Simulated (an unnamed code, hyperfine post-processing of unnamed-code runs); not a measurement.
# VPO4: isotropic lines and sites in a paramagnetic 31P spectrum

Calculated values: DFT, PBEsol+U, plane-wave PAW, default files (PAW set soft_2), collinear spin, scalar-relativistic (unnamed code), contact and point-dipole shifts scaled to 320 K with Θ = 0 K (a pure Curie law); spin-only moments, above the ordering temperature.

```xyz
12
Lattice="2.6158 -3.8869 0.0000 2.6158 3.8869 0.0000 0.0000 0.0000 6.2847" Properties=species:S:1:pos:R:3 pbc="T T T"
V     0.0000    0.0000    3.1423
V     0.0000    0.0000    0.0000
P     2.6158    1.1549    4.7135
P     2.6158   -1.1549    1.5712
O     1.3352   -0.2457    1.5712
O     3.8964    0.2457    4.7135
O     1.3352    0.2457    4.7135
O     3.8964   -0.2457    1.5712
O     2.6158   -1.9784    2.8535
O     2.6158    1.9784    5.9958
O     2.6158    1.9784    3.4312
O     2.6158   -1.9784    0.2889
```

31P MAS at 11.7 T (201.8 MHz), 30 kHz, 320 K; contact and dipolar shift alone, no orbital or quadrupolar part; lines under 1.5 % of the strongest are left out. Lines of the NMR spectrum (strongest = 100):

| position (ppm) | intensity |
| --- | --- |
| 10783.4 | 3.1 |
| 10932.0 | 12 |
| 11080.7 | 100 |
| 11229.3 | 15 |

**Question.** Which lines are isotropic ones rather than spinning sidebands, and which P atoms give them?

Sidebands are spaced by 149 ppm (the spinning rate over the resonance of 201.8 MHz). An isotropic line need not be the tallest: it is the area-weighted centre of its own family of sidebands, and the one that stays put when the rate is changed. Isotropic shifts: 11081 ppm for atom 3 and the 1 atom equivalent to it (6 V through links of 126 to 131° (6)), reduced anisotropy -193 ppm.

Run time: 13 s on 4 threads of Arm Neoverse V1, shared host (unnamed code, SCF and fields at the nuclei, PBEsol+U, spin-polarised, VPO4, 12 atoms, k-mesh 5×5×4, cutoff 420 eV).

[Logs are printed without paths, hosts, clocks, repeated set-up lines and the standing remarks that a program may print on its own settings, such as how far it seeks lower states.]

[Hosts, paths, dates, database ids (printed as entryN), source tags and the programs' standing remarks are cut or masked in the printed files.]
